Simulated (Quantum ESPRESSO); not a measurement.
# Density vectors, real-space grid and wave-function memory for a plane-wave calculation of MnCO₃

Before a plane-wave calculation is sent to a machine, its cutoffs have to be turned into array sizes. For MnCO₃ in the calcite structure (space group R-3c, 10 atoms in the cell) three are wanted: the number of reciprocal-lattice vectors that carry the density, the real-space grid that goes with them, and the memory taken by the wave functions. Manganese carries a magnetic moment, so two spin channels have to be stored.

The starting structure came from the Crystallography Open Database.

| quantity | symbol | value | unit | origin |
| --- | --- | --- | --- | --- |
| volume of the cell | $V$ | 102.9 | Å³ | from the cell |
| length of cell vector 1 | $∣a_1∣$ | 5.897 | Å | from the cell |
| length of cell vector 2 | $∣a_2∣$ | 5.897 | Å | from the cell |
| length of cell vector 3 | $∣a_3∣$ | 5.897 | Å | from the cell |
| cutoff of the wave functions | $E_c$ | 544.2 | eV | setting of the run |
| cutoff of the density | $E_\rho$ | 3810 | eV | setting of the run |
| potentials | $\text{set}$ | GBRV 1.5 LDA | – | setting of the run |
| states at each k-point | $N_b$ | 50 | – | computed [1] |
| irreducible k-points | $N_k$ | 40 | – | computed [1] |
| spin channels | $N_s$ | 2 | – | setting of the run |
| hardware | $\text{host}$ | Arm Neoverse V2, 4 processes in 4 pools of k-points | – | computed [1] |

[1] Computed: Quantum ESPRESSO 7.5, DFT, LDA, plane waves with GBRV 1.5 LDA potentials, no spin-orbit coupling.

Constants: $\hbar^2/2m_0$ = 3.81 eV Å².

## A student's solution, containing a mistake

The vectors allowed by a cutoff $E$ satisfy $\hbar^2G^2/2m_0\le E$ and fill a sphere. Each vector owns a volume $(2\pi)^3/V$. The cutoff of the calculation is 544.2 eV, so the density needs

$$N_G=\frac{V}{6\pi^2}\left(\frac{E_c}{\hbar^2/2m_0}\right)^{3/2}=\frac{102.9}{6\pi^2}\left(\frac{544.2}{3.81}\right)^{3/2}=2966 .$$

## Tutor's comments: the density reaches further than the wave functions

The counting law is right, but the sphere is the wrong one. A wave function contains vectors up to a radius $G_c$. The density is a wave function times its conjugate, so it contains differences of two such vectors, which reach $2G_c$. Since energy goes as $G^2$, this product needs $E_\rho=4E_c$.

The potentials here are ultrasoft. Their augmentation charges, added near the nuclei, vary more sharply than the product of the smooth wave functions and call for a larger ratio. The run uses

$$\frac{E_\rho}{E_c}=\frac{3810\ \text{eV}}{544.2\ \text{eV}}=7.00 .$$

## Counting vectors in the right sphere

The radius of the density sphere is

$$G_\rho=\sqrt{\frac{E_\rho}{\hbar^2/2m_0}}=\sqrt{\frac{3810\ \text{eV}}{3.81\ \text{eV Å}^2}}=31.623\ \text{Å}^{-1}.$$

Dividing the sphere's volume $4\pi G_\rho^3/3$ by $(2\pi)^3/V$ gives

$$N_G=\frac{VG_\rho^3}{6\pi^2}=\frac{102.9\times31.623^3}{6\pi^2}=\frac{3.254\times10^{6}}{6\pi^2}=54950 .$$

The same law holds for the smaller sphere of the wave functions, whose volume is less by the factor $(E_\rho/E_c)^{3/2}$:

$$N_{pw}=\frac{54950}{7.00^{3/2}}=2970 .$$

The student's 2966 is this number, apart from rounding: a correct count of the plane waves in one wave function, given as the answer for the density.

## The grid that holds the sphere

A reciprocal-lattice vector obeys $\mathbf G\cdot\mathbf a_i=2\pi m_i$ with integer $m_i$. The scalar product cannot exceed $G_\rho|a_i|$, so the index along the first cell vector is bounded by

$$m_1=\frac{G_\rho|a_1|}{2\pi}=\frac{31.623\times5.897}{2\pi}=29.68 .$$

The largest integer allowed is 29. Indices from −29 to 29 need $2\times29+1=59$ points, and the next number with no prime factor above 5, which suits the fast Fourier transform, is $n_1=60$. The other two cell vectors have the same length, so $m_2=m_3=29.68$ and $n_2=n_3=60$. The spacing along each cell vector is $5.897/60$, or about 0.098 Å.

The density sphere fills the share

$$f=\frac{N_G}{n_1n_2n_3}=\frac{54950}{60\times60\times60}=0.254 .$$

This is where the mistake could have been noticed: 2966 vectors would fill little more than one per cent of the grid. Even in an orthogonal cell the share is at most $\pi/6$, about one half. The skewed rhombohedral cell has only about half the volume of a cube with the same edge, which halves the share again, to about a quarter.

## Memory for the wave functions

A complex number in double precision takes 16 bytes. One k-point and one spin channel therefore need

$$16N_{pw}N_b=16\times2970\times50=2.376\times10^{6}\ \text{bytes},$$

and all k-points and both spins need, with $2^{20}$ bytes to the MiB,

$$M_\psi=\frac{16N_{pw}N_bN_kN_s}{2^{20}}=\frac{2.376\times10^{6}\times40\times2}{2^{20}}=181\ \text{MiB}.$$

## Against the program's own figures

The reference is the run itself, made with Quantum ESPRESSO at these settings.

| quantity | estimate | reference | unit | estimate less reference |
| --- | --- | --- | --- | --- |
| vectors of the density, against the program's count | 54950 | 54851 (a) | – | +99 (+0.2 %) |
| grid along vector 1, against the grid used | 60 | 60 (a) | – | 0 |
| grid along vector 2, against the grid used | 60 | 60 (a) | – | 0 |
| grid along vector 3, against the grid used | 60 | 60 (a) | – | 0 |
| wave functions, beside the peak memory of the run | 181 | 680 (a) | MiB | −499 (−73 %) |

(a) Full calculation, as in [1].

The vector count agrees. Lattice points enter the sphere in shells of up to twelve equivalent vectors, and the smooth volume cannot tell which shells lie just inside the surface. Rounding of the volume and the cutoff accounts for part of the difference of 99; even the whole of it amounts to only about eight full shells. In a larger cell this scatter matters less in proportion.

The grid agrees too, but symmetry makes the three directions a single test, and a forgiving one: largest indices of 27, 28 and 29 all lead to 60 points. The upper edge is close, however. Raising $E_\rho$ by rather more than 2 % would admit the index 30, require 61 points and push the grid to 64.

The memory figures describe different things. The peak also holds grids, augmentation tables, the mixing history and work arrays, while some wave functions may be kept on disk. The estimate is thus neither a prediction of the peak nor a strict lower bound to it.

The run used four processes, each treating its own group of k-points. This divides the wave functions among the processes but repeats the grid arrays in each. One complex array on the full grid takes only about 3 MiB, so it would take well over a hundred such arrays, counted over all processes, or other storage, to make up the difference. That repeated storage contributes is argued from the layout of the run; its share of the peak is not shown. It also matters whether a peak is counted for one process or for all four: if for one, the wave functions belonging to it would be only about 45 MiB, and the gap would be wider.

## Use in planning a calculation

The count and the grid serve to judge the cost of a change in cutoff. At a fixed ratio of cutoffs, 10 % more energy gives about 15 % more vectors and as much more wave-function memory. Raising $E_\rho$ alone enlarges the density arrays and the grid; raising $E_c$ enlarges every matrix operation on the wave functions. An error of a few per cent in the vector count does no harm here, whereas a grid too small for the sphere would fold the outermost components of the density onto others that belong to different vectors.

For a memory request, an error of some tens of per cent can be covered by a margin. The shortfall of 73 % cannot: a job given only the 181 MiB of its wave functions could be expected to fail. The sound procedure is to measure the peak of a short run and use $M_\psi$ to scale the wave-function part when the cutoff, the number of states or the k-point mesh is changed.

Measured cost: 81 s on 4 MPI ranks of Arm Neoverse V2, shared host (Quantum ESPRESSO's pw.x, SCF, LDA, spin-polarised, MnCO3, 10 atoms, k-mesh 6×6×6, cutoff 544.2 eV).
